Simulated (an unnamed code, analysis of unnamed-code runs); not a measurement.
# Hyperfine coupling of the H centre (neutral interstitial F) in BaF2 (PBE), part 2 of 2

Subject: H centre (neutral interstitial F) in BaF2. Wanted: its hyperfine coupling, in one set-up (PBE, 96-site cell, PBE lattice, 420 eV, k: the single point 1/4 1/4 1/4 then 2x2x2 shifted 0.5 0.5 0.5). The model is a cell of 96 host atoms with 1 F put in. The isotropic coupling follows from the spin density at the nucleus, the nuclear g-factor and the total spin. A local or semilocal functional is the cheapest first rung.

unnamed code; PBE, 96-site cell, PBE lattice, 420 eV, k: the single point 1/4 1/4 1/4 then 2x2x2 shifted 0.5 0.5 0.5.

So far: Starting point; Relaxation, charge 0.

**2. Relaxation, charge 0 (continued)**

Level of this step: plane-wave PAW DFT, PBE; relaxation of all atoms of a defect supercell (unnamed code).

The steps of the relaxation:

| step | energy less that of the first step (eV) | largest force component (eV/Å) |
| --- | --- | --- |
| 1 | 0.0000 | 0.8411 |
| 2 | -0.1810 | 0.4122 |
| 3 | -0.3947 | 0.0681 |
| 4 | -0.4134 | 0.0460 |
| 5 | -0.4196 | 0.0218 |
| 6 | -0.4206 | 0.0069 |

Forces are held to the 6 operations that the run works with; a distortion that breaks them can't arise in this run.

The atoms that moved most (Å):

```csv
atom,dx,dy,dz,length
F97,-0.271,-0.271,-0.271,0.469
F12,-0.203,-0.203,-0.203,0.352
F6,-0.109,0.080,0.080,0.157
F7,0.080,-0.109,0.080,0.157
F8,0.080,0.080,-0.109,0.157
Ba85,0.044,0.044,0.044,0.077
F31,0.003,-0.068,0.003,0.068
F20,0.003,0.003,-0.068,0.068
```

Neighbours of F97 at the end:

```
atom  distance (Å)
 F12         2.079
  F6         2.722
  F7         2.722
  F8         2.722
Ba16         2.828
Ba50         2.828
Ba27         2.828
 F11         3.025
 F10         3.025
  F9         3.025
```

Read from the output:

```yaml
free_energy: -243122.3226 eV
total_moment: 1 μB
integral_of_the_absolute_spin_density: 1.101 μB
spin_contamination: 0.002291
```

The relaxation ends 4.3 meV an atom lower, with a largest force component of 0.0069 eV/Å.

**3. Contact spin densities**

The relaxed structure is kept, and the final numbers are taken at the final level and k-points.

This step: plane-wave PAW DFT, PBE; single point of a defect supercell.

The input, point/input.yaml:

```yaml
crystal:
  lattice:
    - [12.49198254, 0.0, 0.0]
    - [0.0, 12.49198254, 0.0]
    - [0.0, 0.0, 12.49198254]
  atoms:
    - { symbol: Ba, position: [0.001478862, 0.001478862, 0.001478862] }
    - { symbol: Ba, position: [0.002043753, 0.252066876, 0.252066876] }
[... 3 atom lines left out ...]
    - { symbol: F, position: [0.11629712, 0.381438641, 0.381438641] }
    - { symbol: F, position: [0.381438641, 0.11629712, 0.381438641] }
    - { symbol: F, position: [0.381438641, 0.381438641, 0.11629712] }
[... 3 atom lines left out ...]
    - { symbol: F, position: [0.374916818, 0.374916818, 0.374916818] }
[... 3 atom lines left out ...]
    - { symbol: Ba, position: [0.246269533, 0.246269533, 0.500512074] }
[... 3 atom lines left out ...]
    - { symbol: F, position: [0.375251356, 0.375251356, 0.619558111] }
[... 6 atom lines left out ...]
    - { symbol: Ba, position: [0.246269533, 0.500512074, 0.246269533] }
[... 3 atom lines left out ...]
    - { symbol: F, position: [0.375251356, 0.619558111, 0.375251356] }
[... 18 atom lines left out ...]
    - { symbol: Ba, position: [0.500512074, 0.246269533, 0.246269533] }
[... 3 atom lines left out ...]
    - { symbol: F, position: [0.619558111, 0.375251356, 0.375251356] }
[... 30 atom lines left out ...]
    - { symbol: Ba, position: [0.503553102, 0.503553102, 0.503553102] }
[... 11 atom lines left out ...]
    - { symbol: F, position: [0.278815949, 0.278815949, 0.278815949] }
basis:
  ecutwfc: 420
  xc_grid: 2
hamiltonian:
  xc: pbe
kpoints:
  mp_grid: { grid: [2, 2, 2], shift: [0.5, 0.5, 0.5] }
magnetization:
  spin_polarized: true
  initial_magnetization: 1
  spin_locking: { lock_magnetization: hard }
scf:
  occupations: { method: fermi_dirac, width: 0.01 }
  max_iter: 120
output:
  forces: true
  efg: {}
  eigenvalues: true
checkpoint:
  read: "../relax.run"
```

Run with:

```
$ dft run input.yaml --threads 4 --pin off --max-ram 7536MiB --backend cpu --events-out ev --progress --plain --runs-dir out
```

Numbers of over 12 decimals in the logs are rounded to 6 here.

What it wrote:

```text
[...]
Ba: output.efg is read without spin–orbit coupling, which moves field gradients at and beside such atoms by some per cent and up to a factor of two; PAW files take it under magnetization.noncollinear and magnetization.spin_orbit
[...]
Crystal: 97 atoms, lattice volume = 1949.369 Å³
Basis set: ecut = 420 eV, 38089 PW (Γ), exchange–correlation on 180×180×180 points (8 copies of the dense FFT grid, shifted against one another)
Bands: 485, of which v1, the nominal top of the filled ones, is band 388 counted from 1 (387 counted from 0)
Symmetry: 6 space group operations
[...]
k-points: 2 of 8 (time reversal used)
[...]
Starting moments: Σ|m| = 1 μB on 97 of 97 sites; this step starts from the density that it was given
[...]
iter 1 solved again at ethr=9.93e-9 eV; its pass at ethr=3.10e-3 eV (dr2=7.69e-5 eV) is discarded
[...]
atom  12  F  V_zz =   +17.959404   η = 0.0000   by run symmetry: allowed
[...]
atom  16  Ba V_zz =    -3.593509   η = 0.0129   by run symmetry: allowed
[...]
atom  27  Ba V_zz =    -3.593509   η = 0.0129   by run symmetry: allowed
[...]
atom  31  F  V_zz =    +0.510886   η = 0.0103   by run symmetry: allowed
[...]
atom  50  Ba V_zz =    -3.593509   η = 0.0129   by run symmetry: allowed
[...]
atom  54  F  V_zz =    +0.510886   η = 0.0103   by run symmetry: allowed
[...]
atom  97  F  V_zz =   +27.765522   η = 0.0000   by run symmetry: allowed
[...]
--- Band table (eV) ---
[...]
[... further k-points left out ...]
[key lines of the parts left out:]
SCF converged after 6 iterations
Magnetization: 1.0000 μB (388.0000 up, 387.0000 down)
Free energy (F): -243122.322121 eV
Fermi energy:    3.233242 (↑ 6.545320, ↓ 3.232984) eV
```

Run time: 5.3 min. Hardware: 4 threads of Arm Neoverse V1, shared host; peak memory 5.7 GiB.

This step gave:

| Item | Value |
| --- | --- |
| free energy | -243122.3221 eV |
| total moment | 1 μB |
| integral of the absolute spin density | 1.101 μB |
| spin contamination | 0.002294 |

The largest moments in the atoms' spheres: F97 0.51, F12 0.35, F5 0.02, F10 0.02, F11 0.02, F9 0.02 μB.

Contact couplings A = (2/3) μ0 ge μB gN μN ρs / (2S h), for each element's most abundant magnetic isotope:

```
atom  isotope  distance from the centre (Å)  contact spin density (e/Å³)  A (MHz)
 F12      19F                          0.80                        0.437    272.4
 F97      19F                          1.28                        0.338    210.8
Ba16    137Ba                          2.60                      -0.0858     -6.4
Ba27    137Ba                          2.60                      -0.0858     -6.4
Ba50    137Ba                          2.60                      -0.0858     -6.4
  F9      19F                          3.83                      0.00781      4.9
 F10      19F                          3.83                      0.00781      4.9
 F11      19F                          3.83                      0.00781      4.9
 F89      19F                          6.21                      0.00769      4.8
  F5      19F                          4.57                      0.00766      4.8
```

**4. Outcome**

| Quantity | Value |
| --- | --- |
| 19F on the interstitial side, contact part | 210.8 MHz |
| 19F on the lattice side, contact part | 272.4 MHz |
| integral of the absolute spin density | 1.10 μB |
| time of the whole chain | 20 min on 4 threads |

What this shows: 19F on the interstitial side, contact part: computed 210.8 MHz, measured 742.7 MHz; 531.9 MHz (72 %) below the measurement. 19F on the lattice side, contact part: computed 272.4 MHz, measured 689.4 MHz; 417.0 MHz (60 %) below the measurement. Only the isotropic (Fermi contact) part is computed, with core polarisation; no vibrational averaging.

[Logs are printed without paths, hosts, clocks, repeated set-up lines and the standing remarks that a program may print on its own settings, such as how far it seeks lower states.]

[Hosts, paths, dates, database ids (printed as entryN), source tags and the programs' standing remarks are cut or masked in the printed files.]

[For some hosts the program warned that the k-mesh of the response run may be too coarse for force constants and the static dielectric constant; such warnings are not shown here.]
